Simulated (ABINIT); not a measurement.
# What self-consistency adds to GW gaps

How far do iterated schemes move the gap beyond G0W0, and is the step the same for all crystals?

Gaps and energies not marked as measured are computed: ABINIT 10.8.3, plane waves, norm-conserving files.

### Step 1. Method

Loops that did not settle are left out of this table. Each loop was run until the gap settled to 0.01 to 0.02 eV. evGW0 updates the levels in G alone, evGW those in G and W, QSGW levels and orbitals. Where a scheme ran at other bands or cutoff, its change from its own G0W0 step is added to the G0W0 column.

One of the inputs, for GaP (F-43m):

```
acell 3*1.0 Angstrom
rprim 
  0.000000000000 2.725250000000 2.725250000000
  2.725250000000 0.000000000000 2.725250000000
  2.725250000000 2.725250000000 0.000000000000
ntypat 2
znucl 31 15
natom 2
typat 1 2
xred 
  0.000000000000 0.000000000000 0.000000000000
  0.250000000000 0.250000000000 0.250000000000
pp_dirpath "pseudos"
pseudos "Ga.upf, P.upf"
ecut 45
ngkpt 4 4 4
nshiftk 1
shiftk 0 0 0
kptopt 1
chksymbreak 0
istwfk *1
occopt 1
irdwfk 1
optdriver 4
nband 78
gwcalctyp 0
ecutsigx 45
symsigma 1
nkptgw 2
kptgw 
  0.0000000000 0.0000000000 0.0000000000
  0.5000000000 0.5000000000 0.0000000000
bdgw 
  11 17
  12 15
ecuteps 5
irdscr 1
ppmodel 1
indata_prefix "in"
outdata_prefix "out"
tmpdata_prefix "tmp"
```

### Step 2. The crystals

| crystal | space group | atoms | Å³/atom | start | mesh | bands | screening cutoff (eV) |
| --- | --- | --- | --- | --- | --- | --- | --- |
| GaP (F-43m) | F-43m | 2 | 20.2 | PBE | 4×4×4 | 78 | 136.1 |
| CaF2 (Fluorite) | Fm-3m | 3 | 13.6 | LDA | 4×4×4 | 28 | 87.1 |
| WS2 (Tungstenite) | P6_3/mmc | 6 | 17.7 | PBE | 6×6×1 | 224 | 130.6 |
| AgBr (Bromargyrite) | Fm-3m | 2 | 24.1 | PBE | 4×4×4 | 91 | 136.1 |
| AlAs (F-43m) | F-43m | 2 | 22.7 | PBE | 4×4×4 | 86 | 136.1 |
| PtS2 (P-3m1) | P-3m1 | 3 | 20.3 | LDA | 3×3×2 | 61 | 108.8 |

### Step 3. Gaps on the mesh

In eV.

| crystal | start | G0W0 | evGW0 | evGW | QSGW |
| --- | --- | --- | --- | --- | --- |
| GaP (F-43m) | 1.65 | 2.17 | 2.26 | 2.38 | 2.35 |
| CaF2 (Fluorite) | 6.95 | 11.03 | 11.62 | 12.72 | 12.55 |
| WS2 (Tungstenite) | 0.98 | 1.30 | 1.33 | 1.39 | 1.18 |
| AgBr (Bromargyrite) | 0.68 | 1.59 | 1.76 | 2.10 | 2.23 |
| AlAs (F-43m) | 1.44 | 1.86 | 1.95 | 2.09 | 2.13 |
| PtS2 (P-3m1) | 1.45 | 2.52 | 2.62 | 2.75 | 2.54 |

### Step 4. Differences

| treatment | crystals | mean change from G0W0 (eV) | least | most | mean change (% of the gap) |
| --- | --- | --- | --- | --- | --- |
| evGW0 | 6 | +0.18 | +0.04 | +0.59 | +5 |
| evGW | 6 | +0.49 | +0.10 | +1.70 | +14 |
| QSGW | 6 | +0.42 | −0.12 | +1.53 | +11 |

### Step 5. Summary of results

- crystals: 6
- nearest to G0W0: evGW0, +0.18 eV on average
- farthest from G0W0: evGW, +0.49 eV on average

What this shows: Against G0W0 the mean changes are +0.18 eV (evGW0), +0.49 eV (evGW) and +0.42 eV (QSGW). Updating W usually weakens the screening, since the gap it sees is wider. Relative to its gap, AgBr (Bromargyrite) responds most to QSGW: +0.64 eV on 1.59 eV. For evGW0 the change grows with the gap (correlation 0.97). For evGW the change grows with the gap (correlation 0.97). Vertex terms are left out. For AgBr, AlAs, GaP, PtS2 and WS2: the many-body steps are scalar-relativistic: spin-orbit coupling is not in them. In the updated screening the q = 0 part is built from Kohn-Sham bands under a rigid shift, the other q from the quasiparticle levels. For AgBr: a d shell, filled or nearly so, lies near the gap. One-shot GW converges very slowly in bands there, not always from below, and on a semilocal start the gap tends to come out low; starts rich in exact exchange can overshoot instead. For PtS2: with d states at the gap, one-shot GW leans hard on its start.

Measured cost of this study's runs, whether or not they are used above (ABINIT), on shared hosts:

| run | level | formula | atoms | k-mesh | cutoff | bands | screening cutoff | frequencies | hardware | runs | wall time |
| --- | --- | --- | --- | --- | --- | --- | --- | --- | --- | --- | --- |
| SCF | LDA | PtS2 | 3 | 6×6×4 | 34 Ha | – | – | – | 4 MPI ranks of Arm Neoverse V1 | 1 | 23 s |
| bands | LDA | PtS2 | 3 | – | 34 Ha | – | – | – | 4 MPI ranks of Arm Neoverse V1 | 1 | 34 s |
| states at fixed density | LDA | PtS2 | 3 | 3×3×2 | 34 Ha | 97 | – | – | 4 MPI ranks of Arm Neoverse V1 | 1 | 29 s |
| screening | LDA | PtS2 | 3 | 3×3×2 | 34 Ha | 89 | 4.8 Ha | plasmon pole | 4 MPI ranks of Arm Neoverse V1 | 1 | 14 s |
| G0W0 self-energy | LDA | PtS2 | 3 | 3×3×2 | 34 Ha | 89 | 4.8 Ha | plasmon pole | 4 MPI ranks of Arm Neoverse V1 | 1 | 5.8 s |
| evGW0 self-energy, one cycle | LDA | PtS2 | 3 | 3×3×2 | 34 Ha | 89 | 4.8 Ha | plasmon pole | 4 MPI ranks of Arm Neoverse V1 | 4 | 42 to 43 s each |
| screening, one cycle | LDA | PtS2 | 3 | 3×3×2 | 34 Ha | 89 | 4.8 Ha | plasmon pole | 4 MPI ranks of Arm Neoverse V1 | 4 | 7.2 to 9.7 s each |
| evGW self-energy, one cycle | LDA | PtS2 | 3 | 3×3×2 | 34 Ha | 89 | 4.8 Ha | plasmon pole | 4 MPI ranks of Arm Neoverse V1 | 2 | 43 s each |
| SCF | LDA | PtS2 | 3 | 6×6×4 | 34 Ha | – | – | – | 8 MPI ranks of Arm Neoverse V1 | 1 | 13 s |
| bands | LDA | PtS2 | 3 | – | 34 Ha | – | – | – | 8 MPI ranks of Arm Neoverse V1 | 1 | 19 s |
| states at fixed density | LDA | PtS2 | 3 | 3×3×2 | 34 Ha | 67 | – | – | 8 MPI ranks of Arm Neoverse V1 | 1 | 9.1 s |
| screening | LDA | PtS2 | 3 | 3×3×2 | 34 Ha | 61 | 4 Ha | plasmon pole | 8 MPI ranks of Arm Neoverse V1 | 1 | 6 s |
| G0W0 self-energy | LDA | PtS2 | 3 | 3×3×2 | 34 Ha | 61 | 4 Ha | plasmon pole | 8 MPI ranks of Arm Neoverse V1 | 1 | 3.5 s |
| QSGW self-energy, one cycle | LDA | PtS2 | 3 | 3×3×2 | 34 Ha | 61 | 4 Ha | plasmon pole | 8 MPI ranks of Arm Neoverse V1 | 7 | 14 s each |
| screening, one cycle | LDA | PtS2 | 3 | 3×3×2 | 34 Ha | 61 | 4 Ha | plasmon pole | 8 MPI ranks of Arm Neoverse V1 | 12 | 4 to 4.7 s each |
| SCF | PBE | AlAs; WS2; GaP | 2 to 6 | 6×6×2 to 6×6×6 | 31 Ha to 45 Ha | – | – | – | 8 MPI ranks of Arm Neoverse V1 | 3 | 8.9 to 26 s each |
| bands | PBE | AlAs; GaP | 2 | – | 44 Ha to 45 Ha | – | – | – | 8 MPI ranks of Arm Neoverse V1 | 2 | 12 to 13 s each |
| states at fixed density | PBE | AlAs; WS2; GaP | 2 to 6 | 6×6×1 to 4×4×4 | 31 Ha to 45 Ha | 232 to 357 | – | – | 8 MPI ranks of Arm Neoverse V1 | 3 | 56 s to 2.4 min each |
| screening | PBE | AlAs; WS2; GaP | 2 to 6 | 6×6×1 to 4×4×4 | 31 Ha to 45 Ha | 224 to 349 | 4.8 Ha to 13.2 Ha | plasmon pole | 8 MPI ranks of Arm Neoverse V1 | 3 | 1.8 to 4.3 min each |
| G0W0 self-energy | PBE | AlAs; WS2; GaP | 2 to 6 | 6×6×1 to 4×4×4 | 31 Ha to 45 Ha | 224 to 349 | 4.8 Ha to 13.2 Ha | plasmon pole | 8 MPI ranks of Arm Neoverse V1 | 3 | 30 s to 3.1 min each |
| evGW0 self-energy, one cycle | PBE | AlAs; WS2; GaP | 2 to 6 | 6×6×1 to 4×4×4 | 31 Ha to 45 Ha | 224 to 349 | 4.8 Ha to 13.2 Ha | plasmon pole | 8 MPI ranks of Arm Neoverse V1 | 10 | 7.2 to 19 min each |
| screening, one cycle | PBE | AlAs; WS2; GaP | 2 to 6 | 6×6×1 to 4×4×4 | 31 Ha to 45 Ha | 224 to 349 | 4.8 Ha to 13.2 Ha | plasmon pole | 8 MPI ranks of Arm Neoverse V1 | 12 | 18 s to 3.8 min each |
| evGW self-energy, one cycle | PBE | AlAs; WS2; GaP | 2 to 6 | 6×6×1 to 4×4×4 | 31 Ha to 45 Ha | 224 to 349 | 4.8 Ha to 13.2 Ha | plasmon pole | 8 MPI ranks of Arm Neoverse V1 | 6 | 7.3 to 20 min each |
| SCF | PBE | AlAs; AgBr; GaP | 2 | 6×6×6 | 37 Ha to 45 Ha | – | – | – | 4 MPI ranks of Arm Neoverse V1 | 3 | 12 to 17 s each |
| bands | PBE | AlAs; AgBr; GaP | 2 | – | 37 Ha to 45 Ha | – | – | – | 4 MPI ranks of Arm Neoverse V1 | 3 | 18 to 22 s each |
| states at fixed density | PBE | AlAs; AgBr; GaP | 2 | 4×4×4 | 37 Ha to 45 Ha | 99 to 169 | – | – | 4 MPI ranks of Arm Neoverse V1 | 3 | 68 s to 1.7 min each |
| screening | PBE | AlAs; AgBr; GaP | 2 | 4×4×4 | 37 Ha to 45 Ha | 91 to 161 | 5 Ha to 7.2 Ha | plasmon pole | 4 MPI ranks of Arm Neoverse V1 | 3 | 25 to 61 s each |
| G0W0 self-energy | PBE | AlAs; AgBr; GaP | 2 | 4×4×4 | 37 Ha to 45 Ha | 91 to 161 | 5 Ha to 7.2 Ha | plasmon pole | 4 MPI ranks of Arm Neoverse V1 | 3 | 7.3 to 19 s each |
| evGW0 self-energy, one cycle | PBE | AlAs; GaP | 2 | 4×4×4 | 44 Ha to 45 Ha | 131 to 161 | 6 Ha to 7.2 Ha | plasmon pole | 4 MPI ranks of Arm Neoverse V1 | 7 | 73 s to 2.6 min each |
| screening, one cycle | PBE | AlAs; AgBr; GaP | 2 | 4×4×4 | 37 Ha to 45 Ha | 91 to 161 | 5 Ha to 7.2 Ha | plasmon pole | 4 MPI ranks of Arm Neoverse V1 | 16 | 5.9 to 55 s each |
| evGW self-energy, one cycle | PBE | AlAs; GaP | 2 | 4×4×4 | 44 Ha to 45 Ha | 131 to 161 | 6 Ha to 7.2 Ha | plasmon pole | 4 MPI ranks of Arm Neoverse V1 | 4 | 73 s to 2.6 min each |
| SCF | PBE | AlAs | 2 | 6×6×6 | 44 Ha | – | – | – | 4 MPI ranks of Arm Neoverse V2 | 1 | 11 s |
| bands | PBE | AlAs | 2 | – | 44 Ha | – | – | – | 4 MPI ranks of Arm Neoverse V2 | 1 | 16 s |
| states at fixed density | PBE | AlAs | 2 | 4×4×4 | 44 Ha | 94 | – | – | 4 MPI ranks of Arm Neoverse V2 | 1 | 18 s |
| screening | PBE | AlAs | 2 | 4×4×4 | 44 Ha | 86 | 5 Ha | plasmon pole | 4 MPI ranks of Arm Neoverse V2 | 1 | 19 s |
| G0W0 self-energy | PBE | AlAs | 2 | 4×4×4 | 44 Ha | 86 | 5 Ha | plasmon pole | 4 MPI ranks of Arm Neoverse V2 | 1 | 5.8 s |
| QSGW self-energy, one cycle | PBE | AlAs | 2 | 4×4×4 | 44 Ha | 86 | 5 Ha | plasmon pole | 4 MPI ranks of Arm Neoverse V2 | 5 | 81 to 82 s each |
| screening, one cycle | PBE | AlAs | 2 | 4×4×4 | 44 Ha | 86 | 5 Ha | plasmon pole | 4 MPI ranks of Arm Neoverse V2 | 8 | 5.2 to 16 s each |
| QSGW self-energy, one cycle | PBE | AgBr | 2 | 4×4×4 | 37 Ha | 91 | 5 Ha | plasmon pole | 4 MPI ranks of Arm Neoverse V1 | 5 | 2.9 to 3.1 min each |
| SCF | PBE | AgBr; WS2 | 2 to 6 | 6×6×2 to 6×6×6 | 31 Ha to 37 Ha | – | – | – | 8 MPI ranks of Arm Neoverse V2 | 3 | 6.1 to 21 s each |
| bands | PBE | AgBr | 2 | – | 37 Ha | – | – | – | 8 MPI ranks of Arm Neoverse V2 | 2 | 8.9 s each |
| states at fixed density | PBE | AgBr; WS2 | 2 to 6 | 3×3×1 to 4×4×4 | 31 Ha to 37 Ha | 99 to 157 | – | – | 8 MPI ranks of Arm Neoverse V2 | 3 | 30 to 61 s each |
| screening | PBE | AgBr; WS2 | 2 to 6 | 3×3×1 to 4×4×4 | 31 Ha to 37 Ha | 91 to 149 | 4 Ha to 6 Ha | plasmon pole | 8 MPI ranks of Arm Neoverse V2 | 3 | 11 to 20 s each |
| G0W0 self-energy | PBE | AgBr; WS2 | 2 to 6 | 3×3×1 to 4×4×4 | 31 Ha to 37 Ha | 91 to 149 | 4 Ha to 6 Ha | plasmon pole | 8 MPI ranks of Arm Neoverse V2 | 3 | 4.2 to 7.8 s each |
| evGW0 self-energy, one cycle | PBE | AgBr | 2 | 4×4×4 | 37 Ha | 139 | 6 Ha | plasmon pole | 8 MPI ranks of Arm Neoverse V2 | 3 | 2.1 min each |
| screening, one cycle | PBE | AgBr; WS2 | 2 to 6 | 3×3×1 to 4×4×4 | 31 Ha to 37 Ha | 91 to 149 | 4 Ha to 6 Ha | plasmon pole | 8 MPI ranks of Arm Neoverse V2 | 24 | 3.6 to 17 s each |
| evGW self-energy, one cycle | PBE | AgBr | 2 | 4×4×4 | 37 Ha | 139 | 6 Ha | plasmon pole | 8 MPI ranks of Arm Neoverse V2 | 3 | 2.1 min each |
| QSGW self-energy, one cycle | PBE | AgBr; WS2 | 2 to 6 | 3×3×1 to 4×4×4 | 31 Ha to 37 Ha | 91 to 149 | 4 Ha to 5 Ha | plasmon pole | 8 MPI ranks of Arm Neoverse V2 | 10 | 18 to 72 s each |
| SCF | LDA | CaF2 | 3 | 6×6×6 | 36 Ha | – | – | – | 4 MPI ranks of Arm Neoverse V2 | 2 | 7.3 to 8 s each |
| bands | LDA | CaF2 | 3 | – | 36 Ha | – | – | – | 4 MPI ranks of Arm Neoverse V2 | 2 | 11 s each |
| states at fixed density | LDA | CaF2 | 3 | 4×4×4 | 36 Ha | 32 to 42 | – | – | 4 MPI ranks of Arm Neoverse V2 | 2 | 4.1 to 5.1 s each |
| screening | LDA | CaF2 | 3 | 4×4×4 | 36 Ha | 28 to 38 | 3.2 Ha to 3.9 Ha | plasmon pole | 4 MPI ranks of Arm Neoverse V2 | 2 | 3.4 to 4.9 s each |
| G0W0 self-energy | LDA | CaF2 | 3 | 4×4×4 | 36 Ha | 28 to 38 | 3.2 Ha to 3.9 Ha | plasmon pole | 4 MPI ranks of Arm Neoverse V2 | 2 | 2.4 to 2.9 s each |
| evGW0 self-energy, one cycle | LDA | CaF2 | 3 | 4×4×4 | 36 Ha | 38 | 3.9 Ha | plasmon pole | 4 MPI ranks of Arm Neoverse V2 | 3 | 17 to 18 s each |
| screening, one cycle | LDA | CaF2 | 3 | 4×4×4 | 36 Ha | 28 to 38 | 3.2 Ha to 3.9 Ha | plasmon pole | 4 MPI ranks of Arm Neoverse V2 | 14 | 2.3 to 4.3 s each |
| evGW self-energy, one cycle | LDA | CaF2 | 3 | 4×4×4 | 36 Ha | 38 | 3.9 Ha | plasmon pole | 4 MPI ranks of Arm Neoverse V2 | 4 | 17 to 18 s each |
| QSGW self-energy, one cycle | LDA | CaF2 | 3 | 4×4×4 | 36 Ha | 28 | 3.2 Ha | plasmon pole | 4 MPI ranks of Arm Neoverse V2 | 4 | 24 s each |
| SCF | PBE | GaP | 2 | 6×6×6 | 45 Ha | – | – | – | 4 MPI ranks of Intel Xeon Platinum 8559C (Emerald Rapids) | 1 | 13 s |
| bands | PBE | GaP | 2 | – | 45 Ha | – | – | – | 4 MPI ranks of Intel Xeon Platinum 8559C (Emerald Rapids) | 1 | 17 s |
| states at fixed density | PBE | GaP | 2 | 4×4×4 | 45 Ha | 84 | – | – | 4 MPI ranks of Intel Xeon Platinum 8559C (Emerald Rapids) | 1 | 18 s |
| screening | PBE | GaP | 2 | 4×4×4 | 45 Ha | 78 | 5 Ha | plasmon pole | 4 MPI ranks of Intel Xeon Platinum 8559C (Emerald Rapids) | 1 | 17 s |
| G0W0 self-energy | PBE | GaP | 2 | 4×4×4 | 45 Ha | 78 | 5 Ha | plasmon pole | 4 MPI ranks of Intel Xeon Platinum 8559C (Emerald Rapids) | 1 | 5.2 s |
| QSGW self-energy, one cycle | PBE | GaP | 2 | 4×4×4 | 45 Ha | 78 | 5 Ha | plasmon pole | 4 MPI ranks of Intel Xeon Platinum 8559C (Emerald Rapids) | 5 | 88 to 95 s each |
| screening, one cycle | PBE | GaP | 2 | 4×4×4 | 45 Ha | 78 | 5 Ha | plasmon pole | 4 MPI ranks of Intel Xeon Platinum 8559C (Emerald Rapids) | 8 | 4.3 to 15 s each |

Each time is that of one step. Some steps read the files of earlier runs, which need not all be listed here.

[Logs are printed without paths, hosts, clocks, repeated set-up lines and the standing remarks that a program may print on its own settings, such as how far it seeks lower states.]

[Left out beforehand: crystals with runaway screening, known faults of the files or negative or very small gaps, and measured values struck by readers.]

[Hosts, paths, dates, database ids (printed as entryN), source tags and the programs' standing remarks are cut or masked in the printed files.]
